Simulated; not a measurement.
# Angle-resolved view of bilayer T-PtS2, part 3 of 4

Wanted: the bands by layer, the work function or ionisation potential, and valence spectra of bilayer T-PtS2. Spin–orbit coupling is left out of the bands unless a step names it.

DFT, PBEsol, plane-wave PAW, default files, scalar-relativistic.

So far, gap on the k-mesh (eV): step 2 (relaxing the atoms) 0.958; step 3 (bands by layer) 0.653.

### Step 4. Field of 0.05 V/Å

A field of 0.05 V/Å is put across the sheets, as a gate would, with the atoms held; the dipole correction keeps the images out.

input.yaml

```yaml
crystal:
  lattice:
    - [3.5432000002, 0.0, 0.0]
    - [-1.7716000001, 3.0685012108, 0.0]
    - [0.0, 0.0, 22.3264152]
  atoms:
    - { symbol: S, position: [0.3333333333, 0.6666666667, 0.6536181577] }
    - { symbol: Pt, position: [0.0, 0.0, 0.5988267342] }
    - { symbol: S, position: [0.6666666667, 0.3333333333, 0.5456447219] }
    - { symbol: S, position: [0.3333333333, 0.6666666667, 0.4543552781] }
    - { symbol: Pt, position: [0.0, 0.0, 0.4011732658] }
    - { symbol: S, position: [0.6666666667, 0.3333333333, 0.3463818423] }
kpoints:
  mp_grid: { grid: [12, 12, 1] }
  band_path:
    path:
      - [0.3333333333333, 0.3333333333333, 0.0]
      - [0.0, 0.0, 0.0]
      - [0.5, 0.0, 0.0]
      - [0.3333333333333, 0.3333333333333, 0.0]
    npoints: 16
scf:
  occupations: { method: fermi_dirac, width: 0.02 }
  n_extra_bands: 8
hamiltonian:
  xc: pbesol
  pseudopotentials: { kind: paw }
output:
  forces: true
  write_potential: true
  volumetric_format: []
  fatbands: true
efield:
  axis: 3
  dipole_correction: true
  amplitude: 0.05
```

Started as:

```
dft run input.yaml --threads 4 --pin off --max-ram 11264MiB --backend cpu --events-out ev --progress --plain --runs-dir out
```

Numbers of over 12 decimals in the logs are rounded to 6 here.

The program printed:

```text
[...]
Crystal: 6 atoms, lattice volume = 242.740 Å³
Basis set: ecut = 420 eV, 4689 PW (Γ), exchange–correlation on 48×48×300 points (8 copies of the dense FFT grid, shifted against one another)
Bands: 38, of which v1, the nominal top of the filled ones, is band 30 counted from 1 (29 counted from 0)
Symmetry: 6 space group operations
k-points: 19 of 144 (time reversal used)
[...]
SCF iter   1: F=—  HF=-28312.264127 eV  |F-HF|=—  |Δ(HF+E_count)|=         —  Δρ=6.93e-2  dr2=1.32e1  ethr=3.10e-3  p=0.027 e·Å  D=1.99e-2 V/Å  ΔV_dip=-0.44 eV  dr2_dipole=5.73e-5  V_vac-E_F(+/−)=4.92/4.39 eV  ⟨swp⟩=10.5  Hψ=3989  notcnv=0
efield: sawtooth ramp at fractional position 0.9500 (placed from the atoms, in the widest stretch of the axis that holds none; the zero of the levels goes with the place), width 0.1000; the density the first Hamiltonian is built on has a dipole p = 0.027 e·Å; the dipole correction subtracts the counter field D = 1.99e-2 V/Å, which shifts the + side's vacuum level by -0.44 eV against the − side's; the planar-averaged density in the ramp window peaks in size at 1.3e-6 e/Å³
[...]
SCF iter   2: F=—  HF=-28310.165579 eV  |F-HF|=—  |Δ(HF+E_count)|=    2.10e0  Δρ=2.78e-2  dr2=2.57e0  ethr=3.10e-3  p=0.025 e·Å  D=1.86e-2 V/Å  ΔV_dip=-0.42 eV  dr2_dipole=2.89e-4  V_vac-E_F(+/−)=5.74/5.18 eV  ⟨swp⟩=3.8  Hψ=1820  notcnv=0  defer=76
[...]
SCF iter  11: F=-28309.658806 eV  HF=-28309.658806 eV  |F-HF|=3.23e-8  |Δ(HF+E_count)|=   2.89e-7  Δρ=3.83e-6  dr2=3.62e-8  ethr=1.67e-10  p=0.026 e·Å  D=1.93e-2 V/Å  ΔV_dip=-0.43 eV  dr2_dipole=2.07e-10  V_vac-E_F(+/−)=5.29/4.75 eV  ⟨swp⟩=19.7  Hψ=6807  notcnv=0
SCF 1 converged in 11 iterations: F = -28309.658806 eV  dr2 = 3.62e-8
[...]
efield: sawtooth ramp at fractional position 0.9500 (kept from the solve that this one continues, or follows in the run), width 0.1000; the density the first Hamiltonian is built on has a dipole p = 0.026 e·Å; the dipole correction subtracts the counter field D = 1.93e-2 V/Å, which shifts the + side's vacuum level by -0.43 eV against the − side's; the planar-averaged density in the ramp window peaks in size at 1.1e-6 e/Å³
WARN: The input density's exchange-correlation potential varies sharply where the density is thin. Do not read a vacuum level from v_tot or v_xc, or from such a field of the output density. On a cell that repeats whose density bears no net charge and no dipole along the vacuum's axis use v_es (v_loc + v_h of the components); under efield.dipole_correction with no amplitude use v_es + v_field, which holds any external [...]
SCF converged after 11 iterations
Free energy (F): -28309.658806 eV
[...]
Internal energy: -28309.658806 eV  (E = F + TS)
E sigma→0 (E₀):  -28309.658806 eV
Fermi energy:    2.396566 eV
Dipole field:    D = 0.019345 V/Å  (p = 0.025951 e·Å, saw-weighted, corrected)
Work function:   not extracted (applied field tilts the vacuum); planar V_es + V_field profile in the machine report
Levels:          The Fermi level and band energies are counted from a zero that moves with the ramp; work functions are not
[...]
--- Forces (eV/Å), atoms counted from 1 ---
  atom   1  S     -0.00000000    -0.00000000     0.06536762
  atom   2  Pt     0.00000000     0.00000000     0.13658102
  atom   3  S      0.00000000     0.00000000     0.07240763
  atom   4  S     -0.00000000    -0.00000000    -0.06822087
  atom   5  Pt    -0.00000000    -0.00000000    -0.13973797
  atom   6  S      0.00000000     0.00000000    -0.06636499
  max |Σ_I F_I| component: 3.25e-5 eV/Å
--- Band table (eV; the first three rows and the last of 19) ---
  k-point 0: bands = [... 26 lower, 0.3555, 0.7830, 0.7830, 1.8855, 3.8403, 3.8403, 4.6251, 4.6251, ... 4 higher]
  k-point 1: bands = [... 26 lower, 0.5902, 0.8252, 0.8899, 2.0780, 3.5024, 3.6932, 4.1832, 4.5413, ... 4 higher]
  k-point 2: bands = [... 26 lower, 0.6475, 0.8637, 0.9499, 1.7380, 3.3030, 3.4379, 3.5150, 4.3598, ... 4 higher]
  k-point 18: bands = [... 26 lower, -0.0450, -0.0435, 0.4185, 0.4275, 2.8384, 2.8480, 4.0753, 4.0788, ... 4 higher]
```

Elapsed: 20 s, on 4 threads of Arm Neoverse V1, shared host; peak memory 0.62 GiB; 77 s of CPU time.

Numbers from this step:

```
free energy                         : -28309.6588 eV
symmetry operations                 : 6
gap on the path                     : 0.5512 eV
least direct gap on the path        : 1.029 eV
valence top on path                 : 0.0097 eV
dipole of the cell along the normal : 0.026 e*A
```

The electronic bands at the labelled points (eV, zero at the valence-band maximum; v1 is the highest filled band, c1 the lowest empty one):

```
  point     v4     v3     v2     v1    c1    c2    c3    c4
      K  -2.12  -2.12  -1.66  -1.65  0.76  0.77  2.00  2.00
halfway  -1.65  -1.42  -1.41  -0.78  0.76  1.18  1.29  2.08
      Γ  -1.72  -1.29  -1.29  -0.19  1.76  1.76  2.55  2.55
halfway  -1.67  -1.38  -1.27  -0.75  0.65  1.25  1.64  2.20
      M  -2.99  -2.84  -2.69  -1.66  1.44  1.48  2.10  2.48
halfway  -2.62  -2.23  -1.90  -1.46  1.12  1.31  1.52  2.31
      K  -2.12  -2.12  -1.66  -1.65  0.76  0.77  2.00  2.00
```

The two runs compared:

```csv
quantity,this run,base run,difference
gap on the path (eV),0.5512,0.538,0.0132
gap on the k-mesh (eV),0.65245,0.65250,-4.6e-5
```

On this path the gap is indirect, 0.55 eV, with the valence top between K and Γ and the conduction bottom between K and Γ. The least direct gap is 1.03 eV.

### Step 5. Field of 0.1 V/Å

A field of 0.1 V/Å is put across the sheets, as a gate would, with the atoms held; the dipole correction keeps the images out.

Edit input.yaml of step 4 so:

```diff
@@ -35,2 +35,2 @@
   dipole_correction: true
-  amplitude: 0.05
+  amplitude: 0.1
```

The program printed:

```text
[...]
Crystal: 6 atoms, lattice volume = 242.740 Å³
Basis set: ecut = 420 eV, 4689 PW (Γ), exchange–correlation on 48×48×300 points (8 copies of the dense FFT grid, shifted against one another)
Bands: 38, of which v1, the nominal top of the filled ones, is band 30 counted from 1 (29 counted from 0)
Symmetry: 6 space group operations
k-points: 19 of 144 (time reversal used)
[...]
SCF iter   1: F=—  HF=-28312.266074 eV  |F-HF|=—  |Δ(HF+E_count)|=         —  Δρ=6.93e-2  dr2=1.32e1  ethr=3.10e-3  p=0.053 e·Å  D=3.98e-2 V/Å  ΔV_dip=-0.89 eV  dr2_dipole=2.27e-4  V_vac-E_F(+/−)=5.16/4.11 eV  ⟨swp⟩=10.4  Hψ=3993  notcnv=0
[...]
SCF iter  11: F=-28309.660750 eV  HF=-28309.660750 eV  |F-HF|=1.82e-10  |Δ(HF+E_count)|=   4.68e-8  Δρ=3.95e-6  dr2=6.30e-8  ethr=1.67e-10  p=0.052 e·Å  D=3.87e-2 V/Å  ΔV_dip=-0.86 eV  dr2_dipole=4.52e-11  V_vac-E_F(+/−)=5.55/4.47 eV  ⟨swp⟩=19.8  Hψ=6903  notcnv=0
SCF 1 converged in 11 iterations: F = -28309.660750 eV  dr2 = 6.30e-8
[...]
WARN: The output density's exchange-correlation potential varies sharply where the density is thin. Do not read a vacuum level from v_tot or v_xc, or from such a field of the output density. On a cell that repeats whose density bears no net charge and no dipole along the vacuum's axis use v_es (v_loc + v_h of the components); under efield.dipole_correction with no amplitude use v_es + v_field, which holds any externa [...]
SCF converged after 11 iterations
Free energy (F): -28309.660750 eV
[...]
Internal energy: -28309.660750 eV  (E = F + TS)
E sigma→0 (E₀):  -28309.660750 eV
Fermi energy:    2.396214 eV
Dipole field:    D = 0.038653 V/Å  (p = 0.051851 e·Å, saw-weighted, corrected)
Work function:   not extracted (applied field tilts the vacuum); planar V_es + V_field profile in the machine report
[...]
--- Forces (eV/Å), atoms counted from 1 ---
  atom   1  S     -0.00000000    -0.00000000     0.06507309
  atom   2  Pt     0.00000000     0.00000000     0.13498958
  atom   3  S      0.00000000     0.00000000     0.07447042
  atom   4  S     -0.00000000    -0.00000000    -0.06600070
  atom   5  Pt    -0.00000000    -0.00000000    -0.14140678
  atom   6  S      0.00000000     0.00000000    -0.06711629
  max |Σ_I F_I| component: 9.32e-6 eV/Å
--- Band table (eV; the first three rows and the last of 19) ---
  k-point 0: bands = [... 26 lower, 0.3549, 0.7829, 0.7829, 1.8853, 3.8399, 3.8399, 4.6250, 4.6250, ... 4 higher]
  k-point 1: bands = [... 26 lower, 0.5894, 0.8252, 0.8903, 2.0777, 3.5019, 3.6927, 4.1831, 4.5411, ... 4 higher]
  k-point 2: bands = [... 26 lower, 0.6464, 0.8637, 0.9504, 1.7377, 3.3024, 3.4375, 3.5151, 4.3596, ... 4 higher]
  k-point 18: bands = [... 26 lower, -0.0463, -0.0431, 0.4138, 0.4320, 2.8331, 2.8525, 4.0732, 4.0804, ... 4 higher]
```

The job ended after 20 s (4 threads; peak memory 0.61 GiB).

This step gave:

```yaml
free_energy: -28309.6608 eV
fermi_energy: 2.396 eV
gap_on_the_k_mesh: 0.6523 eV
gap_on_the_path: 0.551 eV
dipole_of_the_cell_along_the_normal: 0.052 e*A
```

The electronic bands at the labelled points (eV, zero at the valence-band maximum; v1 is the highest filled band, c1 the lowest empty one):

```
  point     v4     v3     v2     v1    c1    c2    c3    c4
      K  -2.12  -2.12  -1.66  -1.65  0.76  0.78  2.00  2.00
halfway  -1.65  -1.43  -1.40  -0.78  0.76  1.18  1.29  2.08
      Γ  -1.72  -1.29  -1.29  -0.19  1.76  1.76  2.55  2.55
halfway  -1.67  -1.38  -1.27  -0.75  0.65  1.25  1.64  2.20
      M  -2.99  -2.84  -2.69  -1.66  1.44  1.48  2.11  2.48
halfway  -2.62  -2.24  -1.90  -1.46  1.12  1.31  1.52  2.31
      K  -2.12  -2.12  -1.66  -1.65  0.76  0.78  2.00  2.00
```

The two runs compared:

```csv
quantity,this run,base run,difference
gap on the path (eV),0.551,0.538,0.0130
gap on the k-mesh (eV),0.65234,0.65250,-1.6e-4
```

On this path the gap is indirect, 0.55 eV, with the valence top between K and Γ and the conduction bottom between K and Γ. The least direct gap is 1.03 eV.

### Step 6. Field of 0.2 V/Å

A field of 0.2 V/Å is put across the sheets, as a gate would, with the atoms held; the dipole correction keeps the images out.

Edit input.yaml of step 5 so:

```diff
@@ -35,2 +35,2 @@
   dipole_correction: true
-  amplitude: 0.1
+  amplitude: 0.2
```

The program printed:

```text
[...]
Crystal: 6 atoms, lattice volume = 242.740 Å³
Basis set: ecut = 420 eV, 4689 PW (Γ), exchange–correlation on 48×48×300 points (8 copies of the dense FFT grid, shifted against one another)
Bands: 38, of which v1, the nominal top of the filled ones, is band 30 counted from 1 (29 counted from 0)
Symmetry: 6 space group operations
k-points: 19 of 144 (time reversal used)
[...]
SCF iter   1: F=—  HF=-28312.274306 eV  |F-HF|=—  |Δ(HF+E_count)|=         —  Δρ=6.93e-2  dr2=1.32e1  ethr=3.10e-3  p=0.107 e·Å  D=7.96e-2 V/Å  ΔV_dip=-1.78 eV  dr2_dipole=9.29e-4  V_vac-E_F(+/−)=5.66/3.55 eV  ⟨swp⟩=10.6  Hψ=3969  notcnv=0
[...]
SCF iter  11: F=-28309.668529 eV  HF=-28309.668529 eV  |F-HF|=2.97e-8  |Δ(HF+E_count)|=   1.15e-7  Δρ=3.98e-6  dr2=7.61e-8  ethr=1.67e-10  p=0.104 e·Å  D=7.73e-2 V/Å  ΔV_dip=-1.73 eV  dr2_dipole=5.37e-12  V_vac-E_F(+/−)=6.06/3.90 eV  ⟨swp⟩=20.6  Hψ=6928  notcnv=0
SCF 1 converged in 11 iterations: F = -28309.668529 eV  dr2 = 7.61e-8
[...]
SCF converged after 11 iterations
Free energy (F): -28309.668529 eV
[...]
Internal energy: -28309.668529 eV  (E = F + TS)
E sigma→0 (E₀):  -28309.668529 eV
Fermi energy:    2.394895 eV
Dipole field:    D = 0.077319 V/Å  (p = 0.103721 e·Å, saw-weighted, corrected)
Work function:   not extracted (applied field tilts the vacuum); planar V_es + V_field profile in the machine report
[...]
--- Forces (eV/Å), atoms counted from 1 ---
  atom   1  S     -0.00000000    -0.00000000     0.06505946
  atom   2  Pt     0.00000000     0.00000000     0.13194582
  atom   3  S      0.00000000     0.00000000     0.07824095
  atom   4  S     -0.00000000    -0.00000000    -0.06150879
  atom   5  Pt    -0.00000000    -0.00000000    -0.14466300
  atom   6  S      0.00000000     0.00000000    -0.06903022
  max |Σ_I F_I| component: 4.42e-5 eV/Å
--- Band table (eV; the first three rows and the last of 19) ---
  k-point 0: bands = [... 26 lower, 0.3528, 0.7828, 0.7828, 1.8842, 3.8383, 3.8383, 4.6245, 4.6245, ... 4 higher]
  k-point 1: bands = [... 26 lower, 0.5864, 0.8251, 0.8919, 2.0767, 3.5002, 3.6912, 4.1826, 4.5405, ... 4 higher]
  k-point 2: bands = [... 26 lower, 0.6424, 0.8635, 0.9525, 1.7367, 3.2999, 3.4360, 3.5154, 4.3590, ... 4 higher]
  k-point 18: bands = [... 26 lower, -0.0496, -0.0435, 0.4045, 0.4406, 2.8222, 2.8606, 4.0689, 4.0831, ... 4 higher]
```

Elapsed: 20 s, on 4 threads; peak memory 0.62 GiB; 77 s of CPU time.

This step gave:

```yaml
free_energy: -28309.6685 eV
fermi_energy: 2.395 eV
gap_on_the_k_mesh: 0.6519 eV
gap_on_the_path: 0.5504 eV
least_direct_gap_on_the_path: 1.028 eV
dipole_of_the_cell_along_the_normal: 0.104 e*A
```

Electronic bands along the path, in eV, zero at the valence-band maximum; v1 is the highest filled band, c1 the lowest empty one:

| point | v4 | v3 | v2 | v1 | c1 | c2 | c3 | c4 |
| --- | --- | --- | --- | --- | --- | --- | --- | --- |
| K | -2.13 | -2.12 | -1.67 | -1.64 | 0.75 | 0.78 | 1.99 | 2.01 |
| halfway | -1.65 | -1.44 | -1.39 | -0.78 | 0.76 | 1.17 | 1.29 | 2.08 |
| Γ | -1.72 | -1.29 | -1.29 | -0.19 | 1.76 | 1.76 | 2.55 | 2.55 |
| halfway | -1.67 | -1.38 | -1.27 | -0.75 | 0.65 | 1.25 | 1.64 | 2.20 |
| M | -2.98 | -2.84 | -2.68 | -1.66 | 1.44 | 1.48 | 2.11 | 2.48 |
| halfway | -2.62 | -2.24 | -1.90 | -1.46 | 1.12 | 1.31 | 1.52 | 2.32 |
| K | -2.13 | -2.12 | -1.67 | -1.64 | 0.75 | 0.78 | 1.99 | 2.01 |

Side by side:

```
              quantity  this run  base run  difference
  gap on the path (eV)    0.5504     0.538      0.0124
gap on the k-mesh (eV)   0.65190   0.65250     -6.0e-4
```

The value for the gap on the k-mesh stays at 0.652 eV, as in step 4 (changed since: field along the normal (V/Å) 0.2).

### Step 7. Field of 0.3 V/Å

A field of 0.3 V/Å is put across the sheets, as a gate would, with the atoms held; the dipole correction keeps the images out.

Edit input.yaml of step 6 so:

```diff
@@ -35,2 +35,2 @@
   dipole_correction: true
-  amplitude: 0.2
+  amplitude: 0.3
```

The program printed:

```text
[...]
Crystal: 6 atoms, lattice volume = 242.740 Å³
Basis set: ecut = 420 eV, 4689 PW (Γ), exchange–correlation on 48×48×300 points (8 copies of the dense FFT grid, shifted against one another)
Bands: 38, of which v1, the nominal top of the filled ones, is band 30 counted from 1 (29 counted from 0)
Symmetry: 6 space group operations
k-points: 19 of 144 (time reversal used)
[...]
SCF iter   1: F=—  HF=-28312.286463 eV  |F-HF|=—  |Δ(HF+E_count)|=         —  Δρ=6.93e-2  dr2=1.32e1  ethr=3.10e-3  p=0.160 e·Å  D=1.19e-1 V/Å  ΔV_dip=-2.67 eV  dr2_dipole=2.04e-3  V_vac-E_F(+/−)=6.15/2.99 eV  ⟨swp⟩=10.5  Hψ=3964  notcnv=0
[...]
SCF iter  11: F=-28309.681496 eV  HF=-28309.681496 eV  |F-HF|=2.27e-8  |Δ(HF+E_count)|=   2.13e-7  Δρ=2.92e-6  dr2=3.33e-8  ethr=1.67e-10  p=0.156 e·Å  D=1.16e-1 V/Å  ΔV_dip=-2.59 eV  dr2_dipole=2.73e-11  V_vac-E_F(+/−)=6.56/3.33 eV  ⟨swp⟩=22.5  Hψ=6688  notcnv=0
SCF 1 converged in 11 iterations: F = -28309.681496 eV  dr2 = 3.33e-8
[...]
SCF converged after 11 iterations
Free energy (F): -28309.681496 eV
[...]
Internal energy: -28309.681496 eV  (E = F + TS)
E sigma→0 (E₀):  -28309.681496 eV
Fermi energy:    2.392640 eV
Dipole field:    D = 0.116001 V/Å  (p = 0.155611 e·Å, saw-weighted, corrected)
Work function:   not extracted (applied field tilts the vacuum); planar V_es + V_field profile in the machine report
[...]
--- Forces (eV/Å), atoms counted from 1 ---
  atom   1  S     -0.00000000    -0.00000000     0.06560021
  atom   2  Pt     0.00000000     0.00000000     0.12891090
  atom   3  S      0.00000000     0.00000000     0.08190213
  atom   4  S     -0.00000000    -0.00000000    -0.05667253
  atom   5  Pt    -0.00000000    -0.00000000    -0.14806439
  atom   6  S      0.00000000     0.00000000    -0.07162531
  max |Σ_I F_I| component: 5.10e-5 eV/Å
--- Band table (eV; the first three rows and the last of 19) ---
  k-point 0: bands = [... 26 lower, 0.3493, 0.7825, 0.7825, 1.8824, 3.8355, 3.8355, 4.6235, 4.6235, ... 4 higher]
  k-point 1: bands = [... 26 lower, 0.5813, 0.8248, 0.8943, 2.0749, 3.4972, 3.6885, 4.1818, 4.5396, ... 4 higher]
  k-point 2: bands = [... 26 lower, 0.6357, 0.8631, 0.9558, 1.7351, 3.2958, 3.4334, 3.5158, 4.3580, ... 4 higher]
  k-point 18: bands = [... 26 lower, -0.0543, -0.0451, 0.3950, 0.4490, 2.8102, 2.8679, 4.0640, 4.0853, ... 4 higher]
```

It took 20 s on 4 threads; peak memory 0.62 GiB.

Numbers from this step:

```
free energy                         : -28309.6815 eV
Fermi energy                        : 2.393 eV
gap on the k-mesh                   : 0.6512 eV
gap on the path                     : 0.5493 eV
least direct gap on the path        : 1.027 eV
dipole of the cell along the normal : 0.156 e*A
```

[end of part 3 of 4]

[Logs are printed without paths, hosts, clocks, repeated set-up lines and the standing remarks that a program may print on its own settings, such as how far it seeks lower states.]

[Hosts, paths, dates, database ids (printed as entryN), source tags and the programs' standing remarks are cut or masked in the printed files.]

[Maps of the electrostatic potential energy from the program leave out the sawtooth potential of an applied field or a dipole correction, so their vacuum need not be flat; work functions include it.]
